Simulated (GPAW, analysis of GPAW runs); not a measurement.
# Local vibrational mode of the N3VH centre in diamond (PBE) (GPAW), part 2 of 5

How near does this set-up come to the measured local vibrational mode? Subject: N3VH centre in diamond. Set-up: PBE, plane waves 500 eV, 32-site cell, PBE lattice, k: the zone centre alone, smearing 1.0 eV. The model is a cell of 32 host atoms with 1 site emptied, N put on another atom's site, N put on another atom's site, N put on another atom's site and H put in between. The frequencies come from force constants among the defect atom and its neighbours, with the masses of the isotopes named.

GPAW 26.7.0; PBE, plane waves 500 eV, 32-site cell, PBE lattice, k: the zone centre alone, smearing 1.0 eV.

So far: The starting structure; Relaxation, charge 0.

### Step 3. Atom N22 moved by −0.015 A along y

Force constants come from the forces after small displacements; symmetry gives the rest. One such run is shown.

This step: GPAW plane-wave PAW DFT, PBE; single point of a defect supercell.

File run.py:

```python
import numpy as np
from ase.io import read, write
from ase.parallel import parprint, world
from gpaw import GPAW, PW

atoms = read('POSCAR')
calc = GPAW(mode=PW(500),
            xc='PBE',
            kpts={'size': (1, 1, 1), 'gamma': True},
            occupations={'name': 'fermi-dirac', 'width': 1.0},
            nbands=72,
            convergence={'density': 1e-06, 'forces': 0.0001},
            maxiter=150,
            symmetry='off',
            txt='gpaw.txt')
atoms.calc = calc
energy = atoms.get_potential_energy()
forces = atoms.get_forces()
parprint(f'Energy: {energy:.6f} eV, largest force {np.linalg.norm(forces, axis=1).max():.4f} eV/A')
calc.write('gs.gpw')
write('final.xyz', atoms)
for s in range(calc.get_number_of_spins()):
    parprint('Levels (eV), spin', s, calc.get_eigenvalues(kpt=0, spin=s)[-16:].round(3))
```

File POSCAR:

```
C  N  C  N  C  H 
 1.0000000000000000
    -3.5719578546040025    3.5719578546040025    3.5719578546040021
     3.5719578546040021   -3.5719578546040038    3.5719578546040016
     3.5719578546040029    3.5719578546040029   -3.5719578546040016
 C   N   C   N   C   H  
  21   1   2   2   5   1
Direct
  0.0003637150976810  0.0004341652570174  0.4996586403446979
  0.0006822868855686  0.2563660007409355  0.2556246230125878
[... 2 atom lines left out ...]
  0.2562946001224563  0.0007588639369040  0.2556282624732222
[... 1 atom line left out ...]
  0.2452261254625329  0.4995097990028790  0.7438069689359607
  0.2451292220235538  0.7443691396226647  0.4987853993583914
[... 1 atom line left out ...]
  0.4994417858823750  0.2453306801675996  0.7438093443839209
[... 2 atom lines left out ...]
  0.7442931112900094  0.2452001425131873  0.4987708121202096
  0.7443759664109397  0.4994934340281568  0.2445969747022282
[... 7 atom lines left out ...]
  0.2237567890029340  0.4999467078532980  0.4972568356904403
[... 2 atom lines left out ...]
  0.4998825525610667  0.2259576184415755  0.4993515412565644
  0.4997926382862986  0.4998577776326936  0.2252753637512358
[... 4 atom lines left out ...]
  0.7654976615907289  0.7656560117233517  0.7650237128295982
  0.5912238402471642  0.5916833613464639  0.5907423787994085
```

Command:

```
OMP_NUM_THREADS=1 gpaw python run.py > stdout
```

The program printed:

```text
__  _  _
 | _ |_)|_||  |
 |__||  | ||/\| - 26.7.0

Input parameters:
  mode=PW(ecut=500.0),
  convergence={'density': 1e-06, 'forces': 0.0001},
  kpts=MonkhorstPack(size=(1, 1, 1), gamma=True),
  maxiter=150,
  nbands=72,
  occupations=Occupations(name='fermi-dirac', width=1.0),
  symmetry=Symmetry(point_group=False, time_reversal=False),
  xc=XC(name='PBE')

Diagonalizing LCAO Hamiltonian
Converting LCAO to pw mode

             C
           C  C
            C CC C   C
             C NC  H
         C      N C
           C C   C CNC
              C C    CCC
               C C      C C
                  C

Atoms  # Å, Bohr magnetons
|    | symbol |         x |         y |         z |    initial magnetic moments |
|----|--------|-----------|-----------|-----------|-----------------------------|
|  0 |      C |  1.785011 |  1.784508 | -1.781910 | ( 0.0000,  0.0000,  0.0000) |
|  1 |      C |  1.826372 | -0.000211 |  0.005085 | ( 0.0000,  0.0000,  0.0000) |
|  2 |      C |  1.785179 | -1.788683 |  1.790471 | ( 0.0000,  0.0000,  0.0000) |
[...]
| 21 |      N |  2.762719 |  0.789642 |  0.808858 | ( 0.0000,  0.0000,  0.0000) |
[...]
| 24 |      N |  0.805214 |  2.762111 |  0.809008 | ( 0.0000,  0.0000,  0.0000) |
| 25 |      N |  0.804907 |  0.804441 |  2.766035 | ( 0.0000,  0.0000,  0.0000) |
[...]
| 29 |      C | -0.913847 |  0.877527 |  4.486496 | ( 0.0000,  0.0000,  0.0000) |
| 30 |      C |  2.733198 |  2.732067 |  2.736584 | ( 0.0000,  0.0000,  0.0000) |
| 31 |      H |  2.111748 |  2.108465 |  2.115188 | ( 0.0000,  0.0000,  0.0000) |

Unit cell  # Å
| periodic |         x |         y |         z |  lengths |     angles |
|----------|-----------|-----------|-----------|----------|------------|
|      yes | -3.571958 |  3.571958 |  3.571958 | 6.186812 | 109.471221 |
|      yes |  3.571958 | -3.571958 |  3.571958 | 6.186812 | 109.471221 |
|      yes |  3.571958 |  3.571958 | -3.571958 | 6.186812 | 109.471221 |

Number of symmetries: 1
Symmetry operations  # r_c * U_cc + t_c -> r_c
|   | kind |            matrix            |
|---|------|------------------------------|
| 0 |  E   |  1, 0, 0,  0, 1, 0,  0, 0, 1 |

BZ-sampling:
  Number of BZ points: 1
  Number of IBZ points: 1

  Monkhorst-Pack size: [1, 1, 1]
  Monkhorst-Pack shift: [0, 0, 0]

K-points  # in reciprocal-cell coordinates
|   |                                coordinates |     weight |
|---|--------------------------------------------|------------|
| 0 | (  0.00000000,   0.00000000,   0.00000000) | 1.00000000 |

Plane wave coefficients: 2293
Cutoff: 500.0 eV

Spin-components: 1 (collinear spins)
Bands:           72
Projectors:      158
Spin-degeneracy: 2
Datatype:        float64

Density:
  Valence electrons: 128.0
  Components: 1
  Grid points: [32 32 32]
  Charge: 0.0  # |e|

Potential:
  Grid points: [32 32 32]

species:
  C:
    name:    Carbon
    Z:       6.0
    valence: 4
    core:    2
    charge:  0.0  # [|e|]
    compensation charges:
      type: gauss
      rc: 0.20  # [Å]
      lmax: 2
    cutoffs:
      filter: 1.14  # [Å]
      core: 1.14  # [Å]
    projectors
    | kind |    occ | energy [eV] | rcut [Å] |
    |------|--------|-------------|----------|
    |   2s |  2.000 |     -13.751 |    0.635 |
    |   2p |  2.000 |      -5.284 |    0.635 |
    |    s |        |      13.461 |    0.635 |
    |    p |        |      21.927 |    0.635 |
    |    d |        |       0.000 |    0.635 |

    Using partial waves for C as LCAO basis

  N:
    name:    Nitrogen
    Z:       7.0
    valence: 5
    core:    2
    charge:  0.0  # [|e|]
    compensation charges:
      type: gauss
      rc: 0.18  # [Å]
      lmax: 2
    cutoffs:
      filter: 1.11  # [Å]
      core: 0.96  # [Å]
    projectors
    | kind |    occ | energy [eV] | rcut [Å] |
    |------|--------|-------------|----------|
    |   2s |  2.000 |     -18.583 |    0.603 |
    |   2p |  3.000 |      -7.089 |    0.529 |
    |    s |        |       8.629 |    0.603 |
    |    p |        |      20.123 |    0.529 |
    |    d |        |       0.000 |    0.577 |

    Using partial waves for N as LCAO basis

  H:
    name:    Hydrogen
    Z:       1.0
    valence: 1
    core:    0
    charge:  0.0  # [|e|]
    compensation charges:
      type: gauss
      rc: 0.15  # [Å]
      lmax: 2
    cutoffs:
      filter: 0.85  # [Å]
      core: 0.53  # [Å]
    projectors
    | kind |    occ | energy [eV] | rcut [Å] |
    |------|--------|-------------|----------|
    |   1s |  1.000 |      -6.494 |    0.476 |
    |    s |        |      20.717 |    0.476 |
    |    p |        |       0.000 |    0.476 |

    Using partial waves for H as LCAO basis

Reference energy: -33231.241908  # eV

eigensolver:
  PPCG
  Converge bands: occupied
  niter=2

density mixing:
  MSR1-Mixer
  Pratt-step length: 0.05
  Maximum mixing coefficient: 0.75
  Old densities: 10
  SVD Regularization: 0.005
  Good broyden scale: 1.0
  Trust region scale: 1.0
  Backstep threshold: 4.0
  History deletion threshold: 6.0
  Fourier metric: weight=20.0, sigma=0.015

occupation numbers:
  Fermi-Dirac:
    width: 1.0000  # eV

poisson solver:
  ecut: 4000.0  # eV

xc functional:
  name: PBE with 2 nearest neighbor stencil

Initialization done in: 5.725 s

convergence criteria:
- Maximum integral of absolute [dens]ity change: 1e-06 electrons / valence electron
- Maximum change in the atomic [forces] across last 2 cycles: 0.0001 eV/Ang OR
Maximum error relative to the maximum force is below inf
- Maximum [total energy] change in last 3 cyles: 0.0005 eV / valence electron
- Maximum integral of absolute [eigenst]ate change: 4e-08 eV^2 / valence electron
maximum number of iterations: 150

SCF iterations
|iter     | |      energy | eigst |  dens |force |
|---------|-|-------------|-------|-------|------|
|iter:   1| | -280.214261 | +0.21 |       |      |
|iter:   2| | -279.106114 | -1.70 | -0.81 |      |
|iter:   3| | -272.197799 | -1.12 | -0.84 |      |
|iter:   4| | -271.784138 | -1.41 | -1.43 |      |
|iter:   5| | -271.734592 | -1.99 | -1.96 |      |
|iter:   6| | -271.719407 | -3.23 | -2.33 |      |
|iter:   7| | -271.722277c| -3.56 | -2.83 |      |
|iter:   8| | -271.721441c| -3.67 | -3.31 |      |
|iter:   9| | -271.720924c| -3.76 | -3.89 |      |
[...]
[... 130 further cycles ...]
[...]
|iter: 149| | -271.716046c| -6.00 | -4.40 |      |
|iter: 150| | -271.716029c| -5.97 | -4.45 |      |
```

Wall time 2.6 min (1 MPI rank of Arm Neoverse V1, shared host); peak memory 0.27 GiB.

No converged result was reached; the numbers in the log don't describe the system.

### Step 4. Atom N22 moved by 0.015 A along y

This step: GPAW plane-wave PAW DFT, PBE; single point of a defect supercell.

run.py is that of step 3.

POSCAR, as its differences from that of step 3:

```diff
@@ -21,3 +21,3 @@
 [... 7 atom lines left out ...]
-  0.2237567890029340  0.4999467078532980  0.4972568356904403
+  0.2279561666581506  0.4999467078532980  0.5014562133456570
 [... 2 atom lines left out ...]
```

The program printed:

```text
__  _  _
 | _ |_)|_||  |
 |__||  | ||/\| - 26.7.0

Input parameters:
  mode=PW(ecut=500.0),
  convergence={'density': 1e-06, 'forces': 0.0001},
  kpts=MonkhorstPack(size=(1, 1, 1), gamma=True),
  maxiter=150,
  nbands=72,
  occupations=Occupations(name='fermi-dirac', width=1.0),
  symmetry=Symmetry(point_group=False, time_reversal=False),
  xc=XC(name='PBE')

Diagonalizing LCAO Hamiltonian
Converting LCAO to pw mode

             C
           C  C
            C CC C   C
             C NC  H
         C      N C
           C C   C CNC
              C C    CCC
               C C      C C
                  C

Atoms  # Å, Bohr magnetons
|    | symbol |         x |         y |         z |    initial magnetic moments |
|----|--------|-----------|-----------|-----------|-----------------------------|
|  0 |      C |  1.785011 |  1.784508 | -1.781910 | ( 0.0000,  0.0000,  0.0000) |
|  1 |      C |  1.826372 | -0.000211 |  0.005085 | ( 0.0000,  0.0000,  0.0000) |
|  2 |      C |  1.785179 | -1.788683 |  1.790471 | ( 0.0000,  0.0000,  0.0000) |
[...]
| 21 |      N |  2.762719 |  0.819642 |  0.808858 | ( 0.0000,  0.0000,  0.0000) |
[...]
| 24 |      N |  0.805214 |  2.762111 |  0.809008 | ( 0.0000,  0.0000,  0.0000) |
| 25 |      N |  0.804907 |  0.804441 |  2.766035 | ( 0.0000,  0.0000,  0.0000) |
[...]
| 29 |      C | -0.913847 |  0.877527 |  4.486496 | ( 0.0000,  0.0000,  0.0000) |
| 30 |      C |  2.733198 |  2.732067 |  2.736584 | ( 0.0000,  0.0000,  0.0000) |
| 31 |      H |  2.111748 |  2.108465 |  2.115188 | ( 0.0000,  0.0000,  0.0000) |

Unit cell  # Å
| periodic |         x |         y |         z |  lengths |     angles |
|----------|-----------|-----------|-----------|----------|------------|
|      yes | -3.571958 |  3.571958 |  3.571958 | 6.186812 | 109.471221 |
|      yes |  3.571958 | -3.571958 |  3.571958 | 6.186812 | 109.471221 |
|      yes |  3.571958 |  3.571958 | -3.571958 | 6.186812 | 109.471221 |

Number of symmetries: 1
Symmetry operations  # r_c * U_cc + t_c -> r_c
|   | kind |            matrix            |
|---|------|------------------------------|
| 0 |  E   |  1, 0, 0,  0, 1, 0,  0, 0, 1 |

BZ-sampling:
  Number of BZ points: 1
  Number of IBZ points: 1

  Monkhorst-Pack size: [1, 1, 1]
  Monkhorst-Pack shift: [0, 0, 0]

K-points  # in reciprocal-cell coordinates
|   |                                coordinates |     weight |
|---|--------------------------------------------|------------|
| 0 | (  0.00000000,   0.00000000,   0.00000000) | 1.00000000 |

Plane wave coefficients: 2293
Cutoff: 500.0 eV

Spin-components: 1 (collinear spins)
Bands:           72
Projectors:      158
Spin-degeneracy: 2
Datatype:        float64

Density:
  Valence electrons: 128.0
  Components: 1
  Grid points: [32 32 32]
  Charge: 0.0  # |e|

Potential:
  Grid points: [32 32 32]

species:
  C:
    name:    Carbon
    Z:       6.0
    valence: 4
    core:    2
    charge:  0.0  # [|e|]
    compensation charges:
      type: gauss
      rc: 0.20  # [Å]
      lmax: 2
    cutoffs:
      filter: 1.14  # [Å]
      core: 1.14  # [Å]
    projectors
    | kind |    occ | energy [eV] | rcut [Å] |
    |------|--------|-------------|----------|
    |   2s |  2.000 |     -13.751 |    0.635 |
    |   2p |  2.000 |      -5.284 |    0.635 |
    |    s |        |      13.461 |    0.635 |
    |    p |        |      21.927 |    0.635 |
    |    d |        |       0.000 |    0.635 |

    Using partial waves for C as LCAO basis

  N:
    name:    Nitrogen
    Z:       7.0
    valence: 5
    core:    2
    charge:  0.0  # [|e|]
    compensation charges:
      type: gauss
      rc: 0.18  # [Å]
      lmax: 2
    cutoffs:
      filter: 1.11  # [Å]
      core: 0.96  # [Å]
    projectors
    | kind |    occ | energy [eV] | rcut [Å] |
    |------|--------|-------------|----------|
    |   2s |  2.000 |     -18.583 |    0.603 |
    |   2p |  3.000 |      -7.089 |    0.529 |
    |    s |        |       8.629 |    0.603 |
    |    p |        |      20.123 |    0.529 |
    |    d |        |       0.000 |    0.577 |

    Using partial waves for N as LCAO basis

  H:
    name:    Hydrogen
    Z:       1.0
    valence: 1
    core:    0
    charge:  0.0  # [|e|]
    compensation charges:
      type: gauss
      rc: 0.15  # [Å]
      lmax: 2
    cutoffs:
      filter: 0.85  # [Å]
      core: 0.53  # [Å]
    projectors
    | kind |    occ | energy [eV] | rcut [Å] |
    |------|--------|-------------|----------|
    |   1s |  1.000 |      -6.494 |    0.476 |
    |    s |        |      20.717 |    0.476 |
    |    p |        |       0.000 |    0.476 |

    Using partial waves for H as LCAO basis

Reference energy: -33231.241908  # eV

eigensolver:
  PPCG
  Converge bands: occupied
  niter=2

density mixing:
  MSR1-Mixer
  Pratt-step length: 0.05
  Maximum mixing coefficient: 0.75
  Old densities: 10
  SVD Regularization: 0.005
  Good broyden scale: 1.0
  Trust region scale: 1.0
  Backstep threshold: 4.0
  History deletion threshold: 6.0
  Fourier metric: weight=20.0, sigma=0.015

occupation numbers:
  Fermi-Dirac:
    width: 1.0000  # eV

poisson solver:
  ecut: 4000.0  # eV

xc functional:
  name: PBE with 2 nearest neighbor stencil

Initialization done in: 5.711 s

convergence criteria:
- Maximum integral of absolute [dens]ity change: 1e-06 electrons / valence electron
- Maximum change in the atomic [forces] across last 2 cycles: 0.0001 eV/Ang OR
Maximum error relative to the maximum force is below inf
- Maximum [total energy] change in last 3 cyles: 0.0005 eV / valence electron
- Maximum integral of absolute [eigenst]ate change: 4e-08 eV^2 / valence electron
maximum number of iterations: 150

SCF iterations
|iter     | |      energy | eigst |  dens |force |
|---------|-|-------------|-------|-------|------|
|iter:   1| | -280.213901 | +0.21 |       |      |
|iter:   2| | -279.105237 | -1.70 | -0.81 |      |
|iter:   3| | -272.197723 | -1.12 | -0.84 |      |
|iter:   4| | -271.785548 | -1.41 | -1.44 |      |
|iter:   5| | -271.736087 | -1.99 | -1.96 |      |
|iter:   6| | -271.720706 | -3.23 | -2.33 |      |
|iter:   7| | -271.723660c| -3.57 | -2.83 |      |
|iter:   8| | -271.722837c| -3.68 | -3.31 |      |
|iter:   9| | -271.722285c| -3.76 | -3.89 |      |
[...]
[... 130 further cycles ...]
[...]
|iter: 149| | -271.716016c| -6.07 | -5.51 |      |
|iter: 150| | -271.716006c| -6.03 | -5.47 |      |
```

It took 2.6 min on 1 MPI rank; peak memory 0.27 GiB.

No converged result was reached; the numbers in the log don't describe the system.

(Continued in part 3 of 5.)

[Logs are printed without paths, hosts, clocks, repeated set-up lines and the standing remarks that a program may print on its own settings, such as how far it seeks lower states.]

[Hosts, paths, dates, database ids (printed as entryN), source tags and the programs' standing remarks are cut or masked in the printed files.]

[For some hosts the program warned that the k-mesh of the response run may be too coarse for force constants and the static dielectric constant; such warnings are not shown here.]
